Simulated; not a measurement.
## Collinear magnetic orders of TiAu

Wanted: the moments of TiAu and the energy of each order that was tried.

Method: PBEsol; plane-wave spin-polarised DFT, collinear, default PAW files, self-consistent single point.

**What experiment says.**

“Novel Itinerant Antiferromagnet TiAu” (2014, arxiv:1409.0811) reports for TiAu, orthorhombic Pmma, by neutron diffraction (arc-melted polycrystal): moment (ordered moment per Ti, spin assumed perpendicular to b) 0.15 μB [estimated from a weak magnetic peak seen in a difference pattern, with an assumed spin …].

### Step 1. Set-up

Symmetry: Pmma, No. 51, orthorhombic system. The conventional cell has a = 4.615 Å, b = 2.955 Å, c = 4.948 Å, α = 90.00°, β = 90.00°, γ = 90.00°. Ti has 8 Au at 2.83 to 2.90 Å and 4 Ti at 2.91 to 2.96 Å nearest. Au has 8 Ti at 2.83 to 2.90 Å and 4 Au at 2.89 to 2.96 Å nearest. Farther neighbours are not listed.

Structure file:

```cif
data_structure
_symmetry_space_group_name_H-M 'Pmma'
_symmetry_Int_Tables_number 51
_cell_length_a 4.6151
_cell_length_b 2.9552
_cell_length_c 4.9475
_cell_angle_alpha 90.000
_cell_angle_beta 90.000
_cell_angle_gamma 90.000
_cell_volume 67.48
loop_
_atom_site_label
_atom_site_type_symbol
_atom_site_symmetry_multiplicity
_atom_site_Wyckoff_symbol
_atom_site_fract_x
_atom_site_fract_y
_atom_site_fract_z
_atom_site_occupancy
Ti1 Ti 2 e 0.25000 0.00000 0.82019 1
Au1 Au 2 f 0.25000 0.50000 0.32411 1
```

### Step 2. Order 1, typed as ferro ++

The first start has every moment pointing the same way.

Input file input.yaml:

```yaml
crystal:
  lattice:
    - [4.61507137, 0.0, 0.0]
    - [0.0, 2.9551944, 0.0]
    - [0.0, 0.0, 4.947513]
  atoms:
    - { symbol: Ti, position: [0.25, 0.0, 0.82019051], spin: 1.0 }
    - { symbol: Ti, position: [0.75, 0.0, 0.17980949], spin: 1.0 }
    - { symbol: Au, position: [0.25, 0.5, 0.32411048] }
    - { symbol: Au, position: [0.75, 0.5, 0.67588952] }
magnetization:
  spin_polarized: true
kpoints:
  mp_grid: { grid: [10, 16, 10] }
hamiltonian:
  xc: pbesol
scf:
  occupations: { method: fermi_dirac, width: 0.1 }
checkpoint:
  write: ground.run
  compress: false
  write_wavefunctions: false
  write_every: 100000
```

Run with:

```bash
$ dft run input.yaml --threads 4 --pin off --max-ram 8192MiB --backend cpu --events-out ev --progress --plain --runs-dir out
```

Numbers of over 12 decimals in the logs are rounded to 6 here.

Output:

```text
Engine: dft, x86_64-unknown-linux-gnu
Pseudopotentials: kind: paw
Pseudopotential: Ti, paw, valence charge 12, recommended cutoff 420 eV (normal), Ti.paw
Pseudopotential: Au, paw, valence charge 19, recommended cutoff 420 eV (normal), Au.paw
Functional definition: PBEsol
  exchange = pbesol_x
  correlation = pbesol_c
Crystal: 4 atoms, lattice volume = 67.476 Å³
Basis set: ecut = 420 eV, 1311 PW (Γ)
Bands: 39, of which v1, the nominal top of the filled ones, is band 31 counted from 1 (30 counted from 0)
Symmetry: 8 space group operations
Space group: Pmma (ITA 51), of the structure as read, at distance tolerance 4.1e-5 Å
Magnetic group: BNS 51.289 (UNI 387), of the structure as read, at distance tolerance 4.1e-5 Å
k-points: 324 of 1600
Non-local potential: Ti, projectors of the file, l = 0: 3, l = 1: 2, l = 2: 3, l = 3: 1
Non-local potential: Au, projectors of the file, l = 0: 3, l = 1: 2, l = 2: 2, l = 3: 1
PAW form: soft (Blöchl's): semilocal exchange-correlation on the pseudo side does not see the compensation charge
PAW frozen core: Ti, regenerated for the run's functional, and the local potential with it (the file was generated under x = pbe(κ = 0.804, μ = 0.219515), c = pbe(β = 0.066725))
PAW frozen core: Au, regenerated for the run's functional, and the local potential with it (the file was generated under x = pbe(κ = 0.804, μ = 0.219515), c = pbe(β = 0.066725))
PAW one-centre angular grid: Ti, 590 points (default); XC on 64 Gauss nodes
PAW one-centre angular grid: Au, 590 points (default); XC on 64 Gauss nodes
Initial density: superposition of atomic densities (chi_scale 0.1, normalization cell, long waves kept (reshape's long-wave potential 0.01 eV rms))
Starting moments: Σ|m| = 2 μB on 2 of 4 sites
Initial wavefunctions: pseudopotential atomic-orbital guess
Functional: x = pbesol(κ = 0.804, μ = 0.123457), c = pbesol(β = 0.046)
SCF iter   1: F=—  HF=-30974.389678 eV  |F-HF|=—  |Δ(HF+E_count)|=         —  Δρ=1.61e-1 (↑1.35e-1 ↓1.61e-1)  dr2=1.11e2  dr2_m=6.43e-1  M=0.243 μB ∫|m|=0.474 μB  β_m=0.30  ethr=3.10e-3  ⟨swp⟩=3.8  Hψ=75837  notcnv=0
Mixer restart at iter 1: flushing history
preconditioner: auto → Kerker (q_TF=auto, 2.690 Å⁻¹)  [metal: Δε(μ)=0.004 eV  Ē_g=4.922 eV  σ=0.100 eV  W_gap=0.01  n_scr=20 (ndim 8)  ℏωp=24.8 eV  f_vac=0.000  D(μ)=3.29/eV (n_scr^D=34)]
spin=Collinear: Kerker preconditioning applied to the charge; magnetization (m = ρ↑ − ρ↓) channel mixes plain (no charge-response kernel on spin).
SCF iter   2: F=—  HF=-30967.016703 eV  |F-HF|=—  |Δ(HF+E_count)|=    7.37e0  Δρ=6.66e-2 (↑5.54e-2 ↓6.66e-2)  dr2=2.20e1  dr2_m=2.04e-1  M=0.591 μB ∫|m|=0.669 μB  β_m=0.39  ethr=3.10e-3  ⟨swp⟩=3.1  Hψ=59976  notcnv=0  defer=2
SCF iter   3: F=—  HF=-30963.766647 eV  |F-HF|=—  |Δ(HF+E_count)|=    3.25e0  Δρ=2.02e-2 (↑2.02e-2 ↓1.75e-2)  dr2=1.54e0  dr2_m=2.54e-2  M=0.853 μB ∫|m|=0.866 μB  β_m=0.66  ethr=3.10e-3  ⟨swp⟩=2.9  Hψ=47489  notcnv=0
SCF iter   4: F=—  HF=-30963.697858 eV  |F-HF|=—  |Δ(HF+E_count)|=   6.88e-2  Δρ=1.03e-2 (↑6.85e-3 ↓1.03e-2)  dr2=2.33e-1  dr2_m=6.09e-3  M=1.045 μB ∫|m|=1.055 μB  β_m=0.65  ethr=2.48e-3  ⟨swp⟩=2.2  Hψ=55809  notcnv=0
SCF iter   5: F=—  HF=-30963.750717 eV  |F-HF|=—  |Δ(HF+E_count)|=   5.29e-2  Δρ=6.56e-3 (↑3.25e-3 ↓6.56e-3)  dr2=5.95e-2  dr2_m=8.12e-3  M=1.154 μB ∫|m|=1.166 μB  β_m=0.82  ethr=3.75e-4  ⟨swp⟩=2.1  Hψ=34105  notcnv=0  defer=1
SCF iter   6: F=—  HF=-30963.749143 eV  |F-HF|=—  |Δ(HF+E_count)|=   1.57e-3  Δρ=3.71e-3 (↑3.71e-3 ↓1.85e-3)  dr2=2.60e-2  dr2_m=1.82e-3  M=1.368 μB ∫|m|=1.386 μB  β_m=0.91  ethr=9.60e-5  ⟨swp⟩=2.1  Hψ=44487  notcnv=0
SCF iter   7: F=—  HF=-30963.750571 eV  |F-HF|=—  |Δ(HF+E_count)|=   1.43e-3  Δρ=1.24e-3 (↑1.24e-3 ↓6.89e-4)  dr2=1.91e-3  dr2_m=3.51e-4  M=1.458 μB ∫|m|=1.477 μB  β_m=0.96  ethr=4.20e-5  ⟨swp⟩=1.8  Hψ=30212  notcnv=0
SCF iter   8: F=—  HF=-30963.750663 eV  |F-HF|=—  |Δ(HF+E_count)|=   9.18e-5  Δρ=3.38e-4 (↑1.90e-4 ↓3.38e-4)  dr2=6.40e-5  dr2_m=3.67e-5  M=1.510 μB ∫|m|=1.531 μB  β_m=0.98  ethr=3.08e-6  ⟨swp⟩=2.1  Hψ=39851  notcnv=0
SCF iter   9: F=—  HF=-30963.750710 eV  |F-HF|=—  |Δ(HF+E_count)|=   4.74e-5  Δρ=1.62e-4 (↑1.54e-4 ↓1.62e-4)  dr2=1.77e-5  dr2_m=1.33e-5  M=1.527 μB ∫|m|=1.548 μB  β_m=0.99  ethr=1.03e-7  ⟨swp⟩=2.0  Hψ=41472  notcnv=0
SCF iter  10: F=—  HF=-30963.750712 eV  |F-HF|=—  |Δ(HF+E_count)|=   2.10e-6  Δρ=3.03e-5 (↑3.03e-5 ↓2.89e-5)  dr2=3.24e-6  dr2_m=6.01e-8  M=1.537 μB ∫|m|=1.559 μB  β_m=0.99  ethr=2.85e-8  ⟨swp⟩=2.0  Hψ=39028  notcnv=0
SCF iter  11: F=—  HF=-30963.750712 eV  |F-HF|=—  |Δ(HF+E_count)|=   6.76e-7  Δρ=1.40e-5 (↑6.76e-6 ↓1.40e-5)  dr2=2.83e-7  dr2_m=2.28e-8  M=1.536 μB ∫|m|=1.558 μB  β_m=0.96  ethr=5.22e-9  ⟨swp⟩=2.0  Hψ=38339  notcnv=0
SCF iter  12: F=—  HF=-30963.750712 eV  |F-HF|=—  |Δ(HF+E_count)|=   3.55e-8  Δρ=2.73e-6 (↑1.86e-6 ↓2.73e-6)  dr2=5.27e-9  dr2_m=2.48e-9  M=1.537 μB ∫|m|=1.558 μB  β_m=0.98  ethr=4.56e-10  ⟨swp⟩=2.0  Hψ=40262  notcnv=0
SCF iter  13: F=-30963.750712 eV  HF=-30963.750712 eV  |F-HF|=1.82e-10  |Δ(HF+E_count)|=   3.09e-9  Δρ=6.08e-7 (↑6.08e-7 ↓4.72e-7)  dr2=3.88e-10  dr2_m=6.18e-11  M=1.537 μB ∫|m|=1.558 μB  ethr=8.50e-12  ⟨swp⟩=1.0  Hψ=68596  notcnv=0
SCF 1 converged in 13 iterations: F = -30963.750712 eV  dr2 = 3.88e-10
  greatest PAW one-centre occupation: 1.001 electrons in one spin orbital (limit 2), on the Au atom at site 3 (counted from 0), in its partial waves of l = 0
SCF converged after 13 iterations
Magnetization: 1.5369 μB (31.7684 up, 30.2316 down)
Absolute magnetization: 1.5592 μB (∫|ρ↑−ρ↓|, with the PAW one-centre terms)
Spin contamination: 0.0285 ħ² per cell (⟨S²⟩ above its minimum at these occupations)
Per-site moments (μB) at R_I (Å): [(0.609710, 1.168017), (0.609710, 1.168017), (0.024501, 1.168017), (0.024501, 1.168017)]
Free energy (F): -30963.750712 eV
Harris-Foulkes:  -30963.750712 eV  (|F-HF|=1.82e-10)
Internal energy: -30963.617225 eV  (E = F + TS)
E sigma→0 (E₀):  -30963.683968 eV
Entropy (-TS):   -0.133487 eV (-33.372 meV/atom)
Fermi energy:    17.529453 eV
--- Per-component energies (eV) ---
  E_band       = -781.381963
  E_kinetic    = 1750.488518
  E_local      = -5309.031720  (includes V_loc(G=0)·N_el)
  E_nonlocal   = 167.198333
  E_hartree    = 2233.830222
  E_xc         = -648.844945
  E_vxc        = -795.270895  (∫ρ·V_xc dr)
  E_paw        = -21172.262642  (= ΣΔE_a)
  E_vpaw       = -1062.428925  (= ΣTr[D̂ρ^β])
  E_aug_tail   = 0.003021  (compensation charges beyond the density's cutoff)
  E_ewald      = -7985.895738
  E_core_change = 0.897727  (= ΣΔE_core)
  E_smearing   = -0.133487  (= −TS)
  E_closure    = 0.000000  (closes the sum)
  Σ components = -30963.750712   (vs F -30963.750712, Δ=0.00e0)
```

Elapsed: 50 s, on 4 threads of Intel Xeon Platinum 8259CL at 2.50GHz (Skylake/Cascade Lake), shared host; peak memory 1.3 GiB.

The column dr2 measures how far the density is from self-consistency, as an energy; F and HF (Harris–Foulkes) agree once it is small.

Site moment by atom:

```csv
atom,site moment (μB)
Ti1,0.610
Ti2,0.610
Au3,0.025
Au4,0.025
```

The run ends ferromagnetic, with moments up to 0.610 μB.

### Step 3. Order 2, typed as antiferro q=(0,1/2,0) +−−+

Wavevectors q are in fractions of the reciprocal vectors of the first cell as typed.

Opposed moments come next; the k mesh has the same density, so that energies compare.

This order needs a doubled cell of 8 atoms.

input.yaml, the sections that differ from step 2:

```yaml
crystal:
  lattice:
    - [4.61507137, 0.0, 0.0]
    - [0.0, 5.9103888, 0.0]
    - [0.0, 0.0, 4.947513]
  atoms:
    - { symbol: Ti, position: [0.25, 0.0, 0.82019051], spin: 1.0 }
    - { symbol: Ti, position: [0.25, 0.5, 0.82019051], spin: -1.0 }
    - { symbol: Ti, position: [0.75, 0.0, 0.17980949], spin: -1.0 }
    - { symbol: Ti, position: [0.75, 0.5, 0.17980949], spin: 1.0 }
    - { symbol: Au, position: [0.25, 0.25, 0.32411048] }
    - { symbol: Au, position: [0.25, 0.75, 0.32411048] }
    - { symbol: Au, position: [0.75, 0.25, 0.67588952] }
    - { symbol: Au, position: [0.75, 0.75, 0.67588952] }
kpoints:
  mp_grid: { grid: [10, 8, 10] }
# magnetization, hamiltonian, scf, checkpoint: as in step 2
```

Output:

```text
Engine: dft, x86_64-unknown-linux-gnu
Pseudopotentials: kind: paw
Pseudopotential: Ti, paw, valence charge 12, recommended cutoff 420 eV (normal), Ti.paw
Pseudopotential: Au, paw, valence charge 19, recommended cutoff 420 eV (normal), Au.paw
Functional definition: PBEsol
  exchange = pbesol_x
  correlation = pbesol_c
Crystal: 8 atoms, lattice volume = 134.953 Å³
Basis set: ecut = 420 eV, 2649 PW (Γ)
Bands: 77, of which v1, the nominal top of the filled ones, is band 62 counted from 1 (61 counted from 0)
Symmetry: 8 space group operations
Space group: Pmmn (ITA 59), of the structure as read, at distance tolerance 5.1e-5 Å
Magnetic group: BNS 59.412 (UNI 510), of the structure as read, at distance tolerance 5.1e-5 Å
k-points: 180 of 800
Non-local potential: Ti, projectors of the file, l = 0: 3, l = 1: 2, l = 2: 3, l = 3: 1
Non-local potential: Au, projectors of the file, l = 0: 3, l = 1: 2, l = 2: 2, l = 3: 1
PAW form: soft (Blöchl's): semilocal exchange-correlation on the pseudo side does not see the compensation charge
PAW frozen core: Ti, regenerated for the run's functional, and the local potential with it (the file was generated under x = pbe(κ = 0.804, μ = 0.219515), c = pbe(β = 0.066725))
PAW frozen core: Au, regenerated for the run's functional, and the local potential with it (the file was generated under x = pbe(κ = 0.804, μ = 0.219515), c = pbe(β = 0.066725))
PAW one-centre angular grid: Ti, 590 points (default); XC on 64 Gauss nodes
PAW one-centre angular grid: Au, 590 points (default); XC on 64 Gauss nodes
Initial density: superposition of atomic densities (chi_scale 0.1, normalization cell, long waves kept (reshape's long-wave potential 0.01 eV rms))
Starting moments: Σ|m| = 4 μB on 4 of 8 sites
Starting magnetic order: antiferromagnet; a translation exchanges its spin sublattices: spin-degenerate at every k-point
Initial wavefunctions: pseudopotential atomic-orbital guess
Functional: x = pbesol(κ = 0.804, μ = 0.123457), c = pbesol(β = 0.046)
SCF iter   1: F=—  HF=-61947.803805 eV  |F-HF|=—  |Δ(HF+E_count)|=         —  Δρ=1.49e-1 (↑1.49e-1 ↓1.49e-1)  dr2=2.25e2  dr2_m=1.42e0  M=0.000 μB ∫|m|=0.591 μB  β_m=0.30  ethr=3.10e-3  ⟨swp⟩=3.5  Hψ=39533  notcnv=0
Mixer restart at iter 1: flushing history
preconditioner: auto → Kerker (q_TF=auto, 2.690 Å⁻¹)  [metal: Δε(μ)=0.003 eV  Ē_g=4.850 eV  σ=0.100 eV  W_gap=0.01  n_scr=38 (ndim 8)  ℏωp=24.8 eV  f_vac=0.000  D(μ)=6.41/eV (n_scr^D=60)]
spin=Collinear: Kerker preconditioning applied to the charge; magnetization (m = ρ↑ − ρ↓) channel mixes plain (no charge-response kernel on spin).
[...]
spin=Collinear: Kerker preconditioning applied to the charge; magnetization (m = ρ↑ − ρ↓) channel mixes plain (no charge-response kernel on spin).
WARN: the starting moments were not kept: the SCF closed with an absolute magnetisation of 1.1e-5 μB, where they sum to 4 μB in size (4 sites). That is at most 0.1 of that sum. Measured as dr2_m measures the in/out step, that magnetisation stands 1.5e-11 eV from none, at or under the dr2_threshold of 1.0e-7 eV: it is no larger than a step whose dr2_m would equal this threshold. The system may hold no moment; this SCF [...]
SCF converged after 12 iterations
Magnetization: 0.0000 μB (62.0000 up, 62.0000 down)
Absolute magnetization: 0.0000 μB (∫|ρ↑−ρ↓|, with the PAW one-centre terms)
Spin contamination: 0.0000 ħ² per cell (⟨S²⟩ above its minimum at these occupations)
Per-site moments (μB) at R_I (Å): [(-2.429016693066127e-6, 1.168017), (2.429016693066127e-6, 1.168017), (2.429016693088466e-6, 1.168017), (-2.429016693088466e-6, 1.168017), (4.8978865266947835e-17, 1.168017), (-4.897888075654094e-17, 1.168017), (-5.257173040909663e-17, 1.168017), (5.257177661135456e-17, 1.168017)]
Free energy (F): -61927.434548 eV
Harris-Foulkes:  -61927.434548 eV  (|F-HF|=1.09e-10)
Internal energy: -61927.067416 eV  (E = F + TS)
E sigma→0 (E₀):  -61927.250982 eV
Entropy (-TS):   -0.367133 eV (-45.892 meV/atom)
Fermi energy:    17.524471 eV
--- Per-component energies (eV) ---
  E_band       = -1563.893724
  E_kinetic    = 3500.199141
  E_local      = -10615.991116  (includes V_loc(G=0)·N_el)
  E_nonlocal   = 333.921867
  E_hartree    = 4466.087179
  E_xc         = -1297.266008
  E_vxc        = -1590.011919  (∫ρ·V_xc dr)
  E_paw        = -42344.028497  (= ΣΔE_a)
  E_vpaw       = -2124.192894  (= ΣTr[D̂ρ^β])
  E_aug_tail   = 0.006042  (compensation charges beyond the density's cutoff)
  E_ewald      = -15971.791476
  E_core_change = 1.795454  (= ΣΔE_core)
  E_smearing   = -0.367133  (= −TS)
  E_closure    = -0.000000  (closes the sum)
  Σ components = -61927.434548   (vs F -61927.434548, Δ=0.00e0)
--- Band table (eV; the first three rows and the last of 360) ---
  k-point 0 ↑: bands = [... 58 lower, 16.4784, 16.5156, 17.1440, 17.2844, 17.4505, 17.4685, 17.5481, 17.5596, ... 11 higher]
  k-point 1 ↑: bands = [... 58 lower, 16.4958, 16.5311, 17.1060, 17.2600, 17.4720, 17.5234, 17.5370, 17.7009, ... 11 higher]
  k-point 2 ↑: bands = [... 58 lower, 16.4635, 16.6588, 17.0284, 17.2006, 17.4571, 17.4879, 17.5293, 18.2245, ... 11 higher]
  k-point 179 ↓: bands = [... 58 lower, 15.7333, 15.7333, 17.8706, 17.8706, 17.8706, 17.8706, 18.7148, 18.7148, ... 11 higher]
Error: SIGTERM received: cancelled ahead of the end of the searches for a lower state and the checks behind the self-consistent cycle: the result that stood is reported, with what was made of it, and may lie above the state on which the run would have ended. A resume of <dir> goes on from the state saved last, or from a result that was left at `state.next`, and makes the searches and checks that nothing else bars: give the resume the same folder of runs
Name the folder of runs with --runs-dir
```

The job ended after 5 min (4 threads; peak memory 3.4 GiB).

The run was cut off at the time limit after its SCF loop had closed; no result of it is taken.

The program's message: “Error: SIGTERM received: cancelled ahead of the end of the searches for a lower state and the checks behind the self-consistent cycle: the result that stood is reported, with what was made of it, and …”

### Step 4. Order 3, typed as antiferro q=(0,1/2,0) +−+−

A self-consistent run from these starting moments shows which magnetic state they lead to.

This order needs a doubled cell of 8 atoms.

Edit input.yaml of step 3 so:

```diff
@@ -8,4 +8,4 @@
     - { symbol: Ti, position: [0.25, 0.5, 0.82019051], spin: -1.0 }
-    - { symbol: Ti, position: [0.75, 0.0, 0.17980949], spin: -1.0 }
-    - { symbol: Ti, position: [0.75, 0.5, 0.17980949], spin: 1.0 }
+    - { symbol: Ti, position: [0.75, 0.0, 0.17980949], spin: 1.0 }
+    - { symbol: Ti, position: [0.75, 0.5, 0.17980949], spin: -1.0 }
     - { symbol: Au, position: [0.25, 0.25, 0.32411048] }
```

Output:

```text
[...]
Crystal: 8 atoms, lattice volume = 134.953 Å³
Basis set: ecut = 420 eV, 2649 PW (Γ)
Bands: 77, of which v1, the nominal top of the filled ones, is band 62 counted from 1 (61 counted from 0)
Symmetry: 8 space group operations
[...]
k-points: 180 of 800
[...]
Starting moments: Σ|m| = 4 μB on 4 of 8 sites
[...]
Free energy (F): -61927.504782 eV
[...]
Internal energy: -61927.227854 eV  (E = F + TS)
E sigma→0 (E₀):  -61927.366318 eV
Entropy (-TS):   -0.276927 eV (-34.616 meV/atom)
Fermi energy:    17.508068 eV
[...]
[key lines of the parts left out:]
SCF converged after 12 iterations
Magnetization: 0.0000 μB (62.0000 up, 62.0000 down)
```

Wall time 67 s (4 threads); peak memory 2.2 GiB; 4.1 min of CPU time.

Site moment by atom:

```csv
atom,site moment (μB)
Ti1,0.512
Ti2,-0.512
Ti3,0.512
Ti4,-0.512
Au5,0.000
Au6,0.000
Au7,0.000
Au8,0.000
```

The run ends antiferromagnetic, with moments up to 0.512 μB, 0.420 meV an atom below the first run in free energy.

### Step 5. Start 4: antiferro +−

The density is converged from the given moments; the state reached depends on that start.

input.yaml, the sections that differ from step 4:

```yaml
crystal:
  lattice:
    - [4.61507137, 0.0, 0.0]
    - [0.0, 2.9551944, 0.0]
    - [0.0, 0.0, 4.947513]
  atoms:
    - { symbol: Ti, position: [0.25, 0.0, 0.82019051], spin: 1.0 }
    - { symbol: Ti, position: [0.75, 0.0, 0.17980949], spin: -1.0 }
    - { symbol: Au, position: [0.25, 0.5, 0.32411048] }
    - { symbol: Au, position: [0.75, 0.5, 0.67588952] }
kpoints:
  mp_grid: { grid: [10, 16, 10] }
# magnetization, hamiltonian, scf, checkpoint: as in step 4
```

Output:

```text
[...]
Crystal: 4 atoms, lattice volume = 67.476 Å³
Basis set: ecut = 420 eV, 1311 PW (Γ)
Bands: 39, of which v1, the nominal top of the filled ones, is band 31 counted from 1 (30 counted from 0)
Symmetry: 4 space group operations
[...]
k-points: 324 of 1600 (time reversal used)
[...]
Starting moments: Σ|m| = 2 μB on 2 of 4 sites
[...]
Absolute magnetization: 1.5591 μB (∫|ρ↑−ρ↓|, with the PAW one-centre terms)
[...]
Per-site moments (μB) at R_I (Å): [(0.609710, 1.168017), (0.609694, 1.168017), (0.024500, 1.168017), (0.024500, 1.168017)]
Free energy (F): -30963.750712 eV
[...]
Internal energy: -30963.617223 eV  (E = F + TS)
E sigma→0 (E₀):  -30963.683967 eV
Entropy (-TS):   -0.133489 eV (-33.372 meV/atom)
Fermi energy:    17.529440 eV
[...]
[key lines of the parts left out:]
SCF converged after 29 iterations
Magnetization: 1.5369 μB (31.7684 up, 30.2316 down)
```

It took 3 min on 4 threads; peak memory 1.4 GiB.

The run ends ferromagnetic, with moments up to 0.610 μB; some typed moments turned over.

(Continued in part 2 of 2.)

[Logs and program files are shortened in this print: banners, set-up blocks, solver, clock and traceback lines can be left out without a mark of their own.]

[Logs are printed without paths, hosts, clocks, repeated set-up lines and the standing remarks that a program may print on its own settings, such as how far it seeks lower states.]

[Hosts, paths, dates, database ids (printed as entryN), source tags and the programs' standing remarks are cut or masked in the printed files.]

[Where a cell is said to come from a database of computed structures, the database is the Materials Project.]
